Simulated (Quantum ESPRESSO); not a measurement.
**AlAs (F-43m): zone-centre phonons**

Aim: the zone-centre modes of AlAs (F-43m).

Program: Quantum ESPRESSO 7.5. Level of theory: DFT LDA, scalar-relativistic, plane waves, GBRV ultrasoft pseudopotentials. Results are calculated unless marked as measured.

This is a report of a sequence of runs, with most program output left out.

**1. Starting point**

The structure is cubic, space group F-43m (No. 216). Conventional cell: a = 5.661 Å, b = 5.661 Å, c = 5.661 Å, α = 90.00°, β = 90.00°, γ = 90.00°. Nearest to Al lie 4 As at 2.45 Å. Nearest to As lie 4 Al at 2.45 Å. Farther neighbours are not listed.

**2. A first look**

Before anything dear is run, a loose run with smearing shows whether this is a metal and how far the cell is from rest.

Input file probe.in:

```
&CONTROL
  calculation = 'scf'
  prefix      = 'x'
  outdir      = './tmp'
  pseudo_dir  = './pseudo'
  tprnfor     = .true.
  tstress     = .true.
  verbosity   = 'high'
/
&SYSTEM
  ibrav       = 0
  nat         = 2
  ntyp        = 2
  ecutwfc     = 40.0
  ecutrho     = 240.0
  occupations = 'smearing'
  smearing    = 'gaussian'
  degauss     = 0.01
/
&ELECTRONS
  conv_thr         = 1.0d-07
  mixing_beta      = 0.7
  electron_maxstep = 100
/
ATOMIC_SPECIES
 Al     26.9815  Al.upf
 As     74.9216  As.upf
CELL_PARAMETERS angstrom
     0.000000000    2.830400000    2.830400000
     2.830400000    0.000000000    2.830400000
     2.830400000    2.830400000    0.000000000
ATOMIC_POSITIONS crystal
 Al     0.000000000   0.000000000   0.000000000
 As     0.250000000   0.250000000   0.250000000
K_POINTS automatic
 6 6 6 0 0 0
```

Launch:

```bash
OMP_NUM_THREADS=1 mpirun -n 4 pw.x -nk 4 -in probe.in > probe.out
```

Wall time 2.7 s (4 MPI ranks of Arm Neoverse N1, shared host).

Numbers from this step:

- volume per atom: 22.67 Å³
- pressure: -0.953 GPa
- gap on the k-mesh: 1.327 eV

A gap of 1.3 eV opens on this mesh, so the crystal is taken as an insulator; the start stands at -0.95 GPa.

**3. Relaxation**

The harmonic expansion starts where the forces on the atoms vanish, and stress shifts the frequencies, so cell and atoms are relaxed with tight thresholds.

Input file relax.in:

```
&CONTROL
  calculation   = 'vc-relax'
  prefix        = 'x'
  outdir        = './tmp'
  pseudo_dir    = './pseudo'
  tprnfor       = .true.
  tstress       = .true.
  forc_conv_thr = 2.0d-05
  etot_conv_thr = 1.0d-07
  nstep         = 40
/
&SYSTEM
  ibrav       = 0
  nat         = 2
  ntyp        = 2
  ecutwfc     = 40.0
  ecutrho     = 240.0
  occupations = 'fixed'
  nbnd        = 6
/
&ELECTRONS
  conv_thr         = 1.0d-11
  mixing_beta      = 0.7
  electron_maxstep = 100
/
&IONS
/
&CELL
  press_conv_thr = 0.2
/
ATOMIC_SPECIES
 Al     26.9815  Al.upf
 As     74.9216  As.upf
CELL_PARAMETERS angstrom
     0.000000000    2.830400000    2.830400000
     2.830400000    0.000000000    2.830400000
     2.830400000    2.830400000    0.000000000
ATOMIC_POSITIONS crystal
 Al     0.000000000   0.000000000   0.000000000
 As     0.250000000   0.250000000   0.250000000
K_POINTS automatic
 8 8 8 0 0 0
```

Launch:

```bash
OMP_NUM_THREADS=1 mpirun -n 4 pw.x -nk 4 -in relax.in > relax.out
```

Wall time 15 s (4 MPI ranks); 58 s of CPU time.

The steps of the relaxation:

```
step  energy less that of the first step (eV)  largest force (eV/Å)  pressure (GPa)  volume (Å³)
   1                                   0.0000                0.0000           -0.97        45.35
   2                                  -0.0011                0.0000           -0.61        45.13
   3                                  -0.0018                0.0000           -0.06        44.79
   4                                  -0.0018                0.0000            0.00        44.75
   5                                  -0.0018                0.0000            0.00        44.76
   6                                  -0.0017                0.0000            0.00        44.76
```

| conventional cell, symmetrised | before | after | change |
| --- | --- | --- | --- |
| a (Å) | 5.661 | 5.636 | -0.4 % |
| b (Å) | 5.661 | 5.636 | -0.4 % |
| c (Å) | 5.661 | 5.636 | -0.4 % |
| volume (Å³/atom) | 22.67 | 22.38 | -1.3 % |

Final coordinates:

```
Al As
1.0
     0.00000    2.81798    2.81798
     2.81798    0.00000    2.81798
     2.81798    2.81798    0.00000
Al As
1 1
Direct
  0.00000 0.00000 0.00000
  0.25000 0.25000 0.25000
```

The last row of the table of steps is pw.x's closing run on a basis chosen anew for the final cell, so its energy can jump.

This step gave:

| Quantity | Value |
| --- | --- |
| volume per atom | 22.38 Å³ |
| pressure | -0.001 GPa |
| gap on the k-mesh | 1.310 eV |

The volume changes by -1.3 % from the cell with which this run began.

**4. Self-consistent run for the response**

Perturbation theory inherits every error of the wavefunctions, so the threshold is set near the limit of the arithmetic. With a gap, occupations are fixed, which also allows the response to an electric field.

Input file scf.in:

```
&CONTROL
  calculation = 'scf'
  prefix      = 'x'
  outdir      = './tmp'
  pseudo_dir  = './pseudo'
  tprnfor     = .true.
  tstress     = .true.
/
&SYSTEM
  ibrav       = 0
  nat         = 2
  ntyp        = 2
  ecutwfc     = 40.0
  ecutrho     = 240.0
  occupations = 'fixed'
  nbnd        = 6
/
&ELECTRONS
  conv_thr         = 1.0d-12
  mixing_beta      = 0.7
  electron_maxstep = 100
/
ATOMIC_SPECIES
 Al     26.9815  Al.upf
 As     74.9216  As.upf
CELL_PARAMETERS angstrom
     0.000000000    2.817978060    2.817978060
     2.817978060    0.000000000    2.817978060
     2.817978060    2.817978060    0.000000000
ATOMIC_POSITIONS crystal
 Al     0.000000000   0.000000000   0.000000000
 As     0.250000000   0.250000000   0.250000000
K_POINTS automatic
 8 8 8 0 0 0
```

Launch:

```bash
OMP_NUM_THREADS=1 mpirun -n 4 pw.x -nk 4 -in scf.in > scf.out
```

It took 4.2 s on 4 MPI ranks; 16 s of CPU time.

The cell stands at -0.001 GPa, close enough for phonons.

**5. Linear response at Γ**

At q = 0 one unit cell holds all displacements; symmetry groups them into irreducible representations that are solved one by one. The response to a field gives ε∞ and the Born charges, which polar modes need.

Input file ph.in:

```
phonons
&INPUTPH
  prefix = 'x'
  outdir = './tmp'
  fildyn = 'g.dyn'
  tr2_ph = 1.0d-18
  epsil  = .true.
/
0.000000000000 0.000000000000 0.000000000000
```

Launch:

```bash
OMP_NUM_THREADS=1 mpirun -n 4 ph.x -nk 4 -in ph.in > ph.out
```

Run time: 43 s. Hardware: 4 MPI ranks; 2.9 min of CPU time.

Numbers from this step:

- miss of the charge sum rule: 0.08309 e
- largest acoustic frequency at the zone centre before the sum rule: -6.61 cm⁻¹
- highest optical zone-centre mode (no LO-TO term): 360.0 cm⁻¹
- lowest optical zone-centre mode: 360.0 cm⁻¹
- mean high-frequency dielectric constant: 10.08
- largest Born charge in size (third of the trace): 2.197 e

Born charge (rows field, columns displacement), before the sum rule (e), principal values of the symmetric part by kind of site:

```csv
atom,atoms with these values,low,middle,high,mean
Al1,1,2.11,2.11,2.11,2.11
As2,1,-2.20,-2.20,-2.20,-2.20
```

In full for Al1:

```
2.11 0.00 0.00
0.00 2.11 0.00
0.00 0.00 2.11
```

High-frequency dielectric tensor:

```
10.08  0.00  0.00
 0.00 10.08  0.00
 0.00  0.00 10.08
```

The acoustic modes at Γ come out as far as 6.6 cm⁻¹ from zero, where they should vanish, a small numerical error; the Born charges miss their sum rule by 0.083 e, too much: mesh or cutoff is short for the field response.

**6. Modes with the sum rule**

A rigid shift of the crystal must cost nothing, but grids and finite bases break this; the acoustic sum rule is imposed before the matrix is diagonalised again. With Born charges the intensities follow, and the static dielectric tensor.

Input file dynmat.in:

```
&INPUT
  fildyn = 'g.dyn'
  asr    = 'simple'
  fileig = 'dynmat.eig'
  lperm  = .true.
/
```

Launch:

```bash
dynmat.x -in dynmat.in > dynmat.out
```

It took 0.49 s on 1 thread.

Read from the output:

| Property | Result |
| --- | --- |
| highest optical zone-centre mode (no LO-TO term) | 360.1 cm⁻¹ |
| lowest optical zone-centre mode | 360.1 cm⁻¹ |
| mean static dielectric constant | 12.07 |

Unit eigenvectors of the mass-weighted matrix after the sum rule; no LO-TO term. Modes at Γ, with each element's share of the kinetic energy:

| mode | frequency (cm⁻¹) | symmetry | Al % | As % |
| --- | --- | --- | --- | --- |
| 1 | 0.0 | acoustic | 26 | 74 |
| 2 | 0.0 | acoustic | 26 | 74 |
| 3 | 0.0 | acoustic | 26 | 74 |
| 4 | 360.1 | T2 | 74 | 26 |
| 5 | 360.1 | T2 | 74 | 26 |
| 6 | 360.1 | T2 | 74 | 26 |

Displacements in mode 4 (360.1 cm⁻¹), the largest set to 1:
```
Al1  0.00  1.00  0.00
As2  0.00 -0.36  0.00
```

Degenerate modes summed, no LO-TO term. Lines of the infrared spectrum (strongest = 100):

```csv
position (cm⁻¹),lines merged,label,"IR intensity, relative"
360,3,T2,100
```

Static dielectric tensor (ions relaxed, fixed cell):

```
12.07  0.00  0.00
 0.00 12.07  0.00
 0.00  0.00 12.07
```

The rule moves no optical mode by more than 0.1 cm⁻¹.

**7. The LO-TO splitting (1 0 0)**

A longitudinal polar mode sets up a macroscopic field that stiffens it; the term hangs on the direction from which q goes to zero.

Input file dynmat.in:

```
&INPUT
  fildyn = 'g.dyn'
  asr    = 'simple'
  fileig = 'dynmat.eig'
  q(1)   = 1.0
  q(2)   = 0.0
  q(3)   = 0.0
/
```

Launch:

```bash
dynmat.x -in dynmat.in > dynmat.out
```

Run time: 0.49 s. Hardware: 1 thread.

Numbers from this step:

```yaml
highest_mode_moved_by_the_lo_to_term: 394.0 cm⁻¹
```

Zone-centre frequencies as printed; negative means imaginary. Modes:

| mode | frequency (cm⁻¹) |
| --- | --- |
| 1 | 0 |
| 2 | 0 |
| 3 | 0 |
| 4 | 360.1 |
| 5 | 360.1 |
| 6 | 394 |

The field moves one mode, from 360 to 394 cm⁻¹; the others stay.

**8. What came out**

| Property | Result |
| --- | --- |
| space group after relaxation | F-43m |
| volume per atom | 22.4 Å³ |
| gap on the k-mesh | 1.31 eV |
| highest optical zone-centre mode (no LO-TO term) | 360.1 cm⁻¹ |
| highest mode moved by the LO-TO term (probably not converged in the k mesh) | 394.0 cm⁻¹ |
| mean high-frequency dielectric constant (probably not converged in the k mesh) | 10.1 |
| largest Born charge in size (third of the trace) (probably not converged in the k mesh) | 2.20 e |
| mean static dielectric constant (probably not converged in the k mesh) | 12.1 |
| imaginary optical modes at the zone centre (no q mesh in this session) | none |

**Reading.** At the LDA level the optical modes of AlAs (F-43m) at the zone centre (no LO-TO term) lie at 360 cm⁻¹. Along the directions run, the highest mode that the macroscopic field moves lies at 394 cm⁻¹. Lattice motion raises the mean dielectric constant from 10.08 to 12.07. The Born charges miss their sum rule by 0.083 e, a sign that the k mesh or the cutoff is short for the field response. ε∞, the Born charges and what follows from them are probably not converged in the k mesh. The Lyddane-Sachs-Teller relation holds: (ωLO/ωTO)² is 1.20 and ε₀/ε∞ is 1.20. Left out of this account: LDA with PseudoDojo NC, since its relaxed cell still carried stress; PBE with GBRV ultrasoft, since it is gradient-corrected and no frozen-mode check or second program bears its response out. What is said of the levels holds for those shown. These are harmonic frequencies at zero temperature: anharmonic shifts and linewidths and thermal expansion are left out.

[Host names and launcher messages were left out of these logs when they were recorded.]

[Logs are printed without paths, hosts, clocks, repeated set-up lines and the standing remarks that a program may print on its own settings, such as how far it seeks lower states.]

[Hosts, paths, dates, database ids (printed as entryN), source tags and the programs' standing remarks are cut or masked in the printed files.]
